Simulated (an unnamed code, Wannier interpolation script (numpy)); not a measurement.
# Strain and the Hall conductivities of FeNi, part 2 of 2

Aim: follow the Hall conductivities of FeNi as the cell is strained.

unnamed code; PBE, plane waves, spinors with spin–orbit coupling; Wannier interpolation.

So far. Step 5 (The state with spin–orbit coupling, the unnamed code): The run ends ferromagnetic, in the typed pattern. Step 6 (Overlaps and projections): The run wrote the overlaps, projections and energies for the next step.

## 7. Berry-phase sums

Level of this step: Wannier interpolation of PBE plane-wave DFT on spinors with spin-orbit coupling, norm-conserving fully relativistic potentials; rigid bands, intrinsic parts; majority spin along the axis (Wannier interpolation script (numpy)).

The script again builds its own model from the overlaps and sums it.

berry.in

```
seed = w
model = projections
fermi_energy = 18.35842
temperature = 300
threads = 2
electrons = 18
moments = -0.000 0.000 2.583  0.000 -0.000 0.752
meshes = 18 18 18  30 30 30  48 48 48
reduce_mesh = true
outer_window = 9.33 63.52
frozen_window = 9.33 21.36
subspace_iterations = 15
spread_steps = 150
start = atomic
broadening = 0.1
plane = -0.5 -0.5 -0.0  1 0 0  0 1 0
plane_points = 61
node_window = 0.2
node_mesh = 14
tight_binding_limit = true
bands_file = bands.tsv
path = 0 0 0  0.5 0.5 0.5  0.81392202 0.18607798 0.5  0.5 -0.18607798 0.18607798  0.5 9e-10 0  0 0 0
check_window = 1.5
```

Command:

```console
python berry.py berry.in
```

Numbers of over 12 decimals in the logs are rounded to 6 here.

The log of the run:

```text
Wannier interpolation of Berry-phase quantities

 bands 86, functions 36, k-points 216 (6 6 6), neighbours 8
 states in the outer window: 52 to 69; frozen: 20 to 24
 subspace: Omega_I = 20.9937 A^2 after 15 iterations; least singular value of the projections 7.41e-02; spread descent 45 steps; share on the trial orbitals 0.9928
 total spread 34.2190 A^2
   n      centre (A)                     spread (A^2)
   1    0.0000    0.0000    0.0000     1.4155
   2    0.0000    0.0000    0.0000     1.4398
   3    0.0000    0.0000    0.0000     1.6710
   4    0.0000    0.0000    0.0000     1.7268
   5    0.0000    0.0000    0.0000     1.6803
   6    0.0000    0.0000    0.0000     1.7415
[...]
sums are averaged over 12 operations of the point group (6 with time reversal)
 Fermi level of the model for 18 electrons at 300 K: 18.3718 eV (+13 meV from the typed one)

 bands on the path within 1.5 eV of the Fermi level: miss against the run's own, r.m.s. 4.1 meV, largest 23 meV (1130 levels)
 model ready after 44 s

 anomalous Hall conductivity at the Fermi level (S/cm)
   mesh            T = 0: yz          zx          xy    |  T: yz          zx          xy       seconds   points summed
   18   18   18          0.0         0.0      -332.3  |         0.0         0.0      -309.5       9.8      5832
   30   30   30          0.0         0.0      -142.5  |         0.0         0.0      -645.1       6.6      4104
   48   48   48          0.0         0.0        48.3  |         0.0         0.0      -324.7      24.6     14040
 mesh 18 18 18: spin Hall z:xy x:yz y:zx     -23.8     594.1     212.2; orbital    2135.3    1482.4    1384.8; Nernst   0.000   0.000  -2.957
 mesh 30 30 30: spin Hall z:xy x:yz y:zx      17.9     693.4     213.0; orbital    2131.2    1538.4    1352.6; Nernst   0.000   0.000   2.287
 mesh 48 48 48: spin Hall z:xy x:yz y:zx     -42.9     784.2     228.3; orbital    2160.2    1584.1    1398.3; Nernst   0.000   0.000  -3.471
 without the off-diagonal position elements, mesh 30 30 30, at T:         0.0         0.0      -645.2
 largest part removed by the averaging on the shifted mesh 18 18 18 (noise of model and mesh): ahc 58, shc 204, ohc 106

 at the Fermi level, T = 300 K: states below 18.002, density of states 1.471 /eV a cell
 anomalous Nernst conductivity yz zx xy (A/(m K)):     0.000     0.000    -3.471
 plasma energies xx yy zz (eV):    6.583    6.583    5.318
 spin moment of the model (muB):    0.000    0.000    3.300
 orbital moment about the atoms (muB):   0.0000   0.0000   0.1181
 spin Hall conductivity ((hbar/e) S/cm); rows current, columns field
   x      -283.4        0.0        0.0
             0.0      283.4      784.2
             0.0     -228.3        0.0
   y         0.0      283.4     -784.2
           283.4        0.0        0.0
           228.3        0.0        0.0
   z         0.0      -42.9        0.0
            42.9        0.0        0.0
             0.0        0.0        0.0
 orbital (atom-centred) Hall conductivity ((hbar/e) S/cm); rows current, columns field
   x        -3.8        0.0        0.0
             0.0        3.8     1584.1
             0.0    -1398.3        0.0
   y         0.0        3.8    -1584.1
             3.8        0.0        0.0
          1398.3        0.0        0.0
   z         0.0     2160.2        0.0
         -2160.2        0.0        0.0
             0.0        0.0        0.0
[...]
curvature map on 61 x 61 points: largest |Omega| x y z (A^2)      159.5      831.3      483.9

 touching points of neighbouring bands within 0.2 eV: 29 found (33 s; the search isn't exhaustive)
    k (fractional)              lower band  E-EF (eV)  Chern number
   0.4477   0.4343  -0.2107       17      -0.195 line or unresolved
   0.4344  -0.2107   0.4476       17      -0.195 line or unresolved
  -0.2107   0.4344   0.4476       17      -0.195 line or unresolved
  -0.3824   0.4845  -0.3826       20      -0.045 line or unresolved
   0.4845  -0.3824  -0.3826       20      -0.045 line or unresolved
  -0.3826  -0.3826   0.4843       20      -0.045 line or unresolved
  -0.0972   0.4798  -0.4233       17      -0.139 line or unresolved
   0.4798  -0.0972  -0.4233       17      -0.139 line or unresolved
  -0.4234  -0.0974   0.4799       17      -0.143 line or unresolved
  -0.0974  -0.4234   0.4799       17      -0.143 line or unresolved
  -0.4233   0.4798  -0.0975       17      -0.144 line or unresolved
   0.4798  -0.4233  -0.0975       17      -0.144 line or unresolved
   0.3826   0.3826  -0.4843       20      -0.045 line or unresolved
  -0.4845   0.3824   0.3826       20      -0.045 line or unresolved
   0.3824  -0.4845   0.3826       20      -0.045 line or unresolved
   0.2309   0.4223   0.2308       19      -0.091       -1
   0.4223   0.2309   0.2308       19      -0.091       -1
   0.2309   0.2309   0.4223       19      -0.091 line or unresolved
  -0.2309  -0.2309  -0.4223       19      -0.091 line or unresolved
  -0.2309  -0.4223  -0.2308       19      -0.091       +1
  -0.4223  -0.2309  -0.2308       19      -0.091       +1
   0.4527   0.2856   0.2856       20      -0.038       +1
   0.2856   0.4527   0.2856       20      -0.038       +1
   0.2856   0.2856   0.4527       20      -0.038 line or unresolved
  -0.4395  -0.4395   0.2084       17      -0.178 line or unresolved
   0.2107  -0.4344  -0.4476       17      -0.195 line or unresolved
  -0.4344   0.2107  -0.4476       17      -0.195 line or unresolved
  -0.4477   0.2106  -0.4343       17      -0.195 line or unresolved
   0.2106  -0.4477  -0.4343       17      -0.195 line or unresolved

 done after 130 s
```

The job ended after 2.2 min (2 threads of Intel Xeon Platinum 8375C at 2.90GHz (Ice Lake), shared host; peak memory 0.98 GiB; 3 min of CPU time).

The model follows the run's bands within 1.5 eV of the Fermi energy to 4.1 meV r.m.s. and 23 meV at worst, inside the 50 and 400 meV that were set as limits.

On the meshes from coarse to fine the Hall conductivity along the spin axis at 300 K reads -309, -645 and -325 S/cm. The last step changes it by about 99 %, so the sum is not converged.

On the meshes from coarse to fine the spin Hall component z:xy at 300 K reads -24, 18 and -43 (hbar/e) S/cm. The last step changes it by about 142 %, so the sum is not converged.

## 8. The other members

The remaining members follow the same steps, on meshes that follow the cell. Their meshes and the values on the three meshes of the zone sum are listed; a run whose values don't stand shows the reason.

```csv
run,SCF mesh,Wannier mesh,finest sum,net moment (μB),"Hall value where the run is magnetic, else spin Hall, on the three meshes"
volume strain +0.060,9×9×9,6×6×6,48×48×48,3.31,"-828, -353, -165"
axial strain +0.040,10×10×10,6×6×6,42×42×42,3.35,"-339, -186, -161"
axial strain -0.020,10×10×10,6×6×6,48×48×48,3.35,"-368, -221, -347"
```

## 9. The runs together

```csv
run,Hall conductivity along the spin axis (S/cm),spin Hall conductivity ((hbar/e) S/cm),"miss along the path near the Fermi energy, r.m.s. (eV)",core-minutes
unstrained,-582,-144,0.00480,23
axial strain +0.020,-325,-43,0.00413,24
volume strain +0.060,-165,-14,0.00392,23
axial strain +0.040,-161,28,0.00383,25
axial strain -0.020,-347,-5,0.00429,40
```

The runs together. The anomalous Hall conductivity by shift of the Fermi energy, zero at the neutral filling:

```csv
shift of the Fermi energy (eV),unstrained (S/cm),axial strain +0.020 (S/cm),volume strain +0.060 (S/cm),axial strain +0.040 (S/cm),axial strain -0.020 (S/cm)
-1.50,-615,-561,-824,-540,-526
-1.35,-144,-292,-666,-313,-247
-1.20,-913,-1029,206,-786,-1148
-1.05,-1491,-2049,-1346,-944,-1566
-0.90,-1671,-1532,-2394,-1241,-1632
-0.75,-2226,-1504,-949,-1682,-1187
-0.60,-583,-1051,-297,-1107,-343
-0.45,-1001,-934,-574,-836,-763
-0.30,-299,-373,-454,-626,-270
-0.15,-112,-266,-148,-412,-58.2
0.00,-582,-325,-165,-161,-347
0.15,-93.1,2.1,-126,-47.1,-278
0.30,-320,-259,-388,-252,-427
0.45,-124,-322,-241,-390,-94.9
0.60,79.6,-62.6,164,-246,249
0.75,317,176,157,-148,357
0.90,-139,19.8,-114,11.9,-47.6
1.05,-309,-172,-189,-184,-462
1.20,-200,-234,-242,-300,116
1.35,-244,-217,-143,-163,-197
1.50,155,-60.6,-78.8,353,-158
```

## 10. Results

```json
{
  "Hall conductivity along the spin axis, unstrained": "-582 S/cm, in doubt",
  "Hall conductivity along the spin axis, axial strain +0.020": "-325 S/cm, in doubt",
  "Hall conductivity along the spin axis, volume strain +0.060": "-165 S/cm, in doubt",
  "Hall conductivity along the spin axis, axial strain +0.040": "-161 S/cm, in doubt",
  "Hall conductivity along the spin axis, axial strain -0.020": "-347 S/cm, in doubt"
}
```

The Hall conductivity along the spin axis spans -582 to -161, but some of these values are in doubt, so no trend is shown. Atoms moved with the cell and were not relaxed. In doubt for unstrained: the Hall value (not converged in the mesh) and the spin Hall value (not converged in the mesh; on the coarsest mesh the averaging over the point group removed a part that isn't small against it). In doubt for axial strain +0.020: the Hall value (not converged in the mesh) and the spin Hall value (not converged in the mesh; on the coarsest mesh the averaging over the point group removed a part that isn't small against it). In doubt for volume strain +0.060: the Hall value (not converged in the mesh; on the coarsest mesh the averaging over the point group removed a part that isn't small against it) and the spin Hall value (the coarsest mesh lies far off, so two meshes alone agree; on the coarsest mesh the averaging over the point group removed a part that isn't small against it). In doubt for axial strain +0.040: the Hall value (not converged in the mesh; on the coarsest mesh the averaging over the point group removed a part that isn't small against it) and the spin Hall value (on the coarsest mesh the averaging over the point group removed a part that isn't small against it). In doubt for axial strain -0.020: the Hall value (not converged in the mesh) and the spin Hall value (not converged in the mesh; on the coarsest mesh the averaging over the point group removed a part that isn't small against it). The net moments of the self-consistent runs, an atom, are 1.67 μB (unstrained), 1.67 μB (axial strain +0.020), 1.65 μB (volume strain +0.060), 1.67 μB (axial strain +0.040) and 1.67 μB (axial strain -0.020). The last mesh step of the sums reaches 320 S/cm, and differences under that aren't resolved. The key l_leaves_out is set in some of the runs alone, so the orbital Hall values in their logs rest on different operators. Some of the Wannier steps also ran the program's own minimisation, which adds to their cost and isn't used in the sums. Axial strain changes the main axis by the stated share at fixed volume. Only the intrinsic part is computed; wherever there are carriers, scattering adds side-jump and skew parts of either sign. The typed magnetic state was kept; it was not shown to be the lowest, and a real sample may order otherwise. The cell comes from a database of computed structures and need not be a phase that has been made.

[Logs and program files are shortened in this print: banners, set-up blocks, solver, clock and traceback lines can be left out without a mark of their own.]

[Logs are printed without paths, hosts, clocks, repeated set-up lines and the standing remarks that a program may print on its own settings, such as how far it seeks lower states.]

[Hosts, paths, dates, database ids (printed as entryN), source tags and the programs' standing remarks are cut or masked in the printed files.]

[Where a cell is said to come from a database of computed structures, the database is the Materials Project.]

[Lattice constants of own cells that a recipe calls measured were typed without a cited source.]
